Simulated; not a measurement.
**ZrO2 (Fm-3m): birefringence under uniaxial strain**

Cubic ZrO2 (Fm-3m) is strained along the cube axis z = [001] with x and y held fixed, and the static electronic response is computed along x and z.

The structure is cubic, space group Fm-3m (No. 225). The conventional cell has a = 5.070 Å, b = 5.070 Å, c = 5.070 Å, α = 90.00°, β = 90.00°, γ = 90.00°. Zr on site a has 8 O at 2.20 Å as nearest neighbours. Around O on site c lie 4 Zr at 2.20 Å.

Method: PBE, independent particles, k-mesh 8×8×8 with interpolation inside its cells, Gaussian parameter 0.1 eV.

Launch of the response step: `dft run input.yaml --threads 4 --pin off --max-ram 8192MiB --backend cpu --events-out ev --progress --plain --runs-dir out`. The series took 32 s in all, on 4 threads of Intel(R) Xeon(R) Platinum 8375C CPU @ 2.90GHz (Ice Lake), with other jobs on the host.

| strain along z (%) | ε∞ along x | ε∞ along z | ε_z − ε_x |
| --- | --- | --- | --- |
| -2.0 | ? | ? | ? |
| -1.0 | 5.9157 | 5.8430 | -0.0727 |
| +0.0 | 5.9019 | 5.9019 | +0.0000 |
| +1.0 | 5.8912 | 5.9664 | +0.0753 |
| +2.0 | 5.8837 | 6.0361 | +0.1524 |
| +3.0 | 5.8795 | 6.1111 | +0.2316 |

To first order the splitting is linear in the strain, ε_z − ε_x = −ε² (p₁₁ − p₁₂) · strain.

Working, on the rows shown:

| x = strain | y = ε_z − ε_x |
| --- | --- |
| -0.01 | -0.0727 |
| 0 | 0 |
| 0.01 | 0.0753 |
| 0.02 | 0.1524 |
| 0.03 | 0.2316 |

Means: x̄ = 0.01, ȳ = 0.07732. Σ(x − x̄)(y − ȳ) = 0.00761, Σ(x − x̄)² = 0.001. Slope = 0.00761 / 0.001 = 7.61; intercept = ȳ − slope · x̄ = 0.00122. The line misses the rows shown by at most 0.0022.

Question: Fill in the last column of the withheld row.

Answer: At x = -0.02 the line gives y = -0.15098. The run gave -0.1448, so the extrapolation is off by 0.0062, 1.6 % of the range in the table.

Between the rows on either side of x = 0 the slope is (0.0753 − -0.0727) / (0.01 − (-0.01)) = 7.4. So p₁₁ − p₁₂ = −7.40 / 5.90² = -0.212, and 1 % of strain gives n_z − n_x = +0.0152. These are long-wavelength values at fixed fractional positions; over small gaps they hang strongly on the gap. The cell comes from an older database entry, whose edges can be off by a per cent or so. Excitons are left out and so are local fields; PBE gaps are as a rule too small. Spin-orbit coupling is left out.
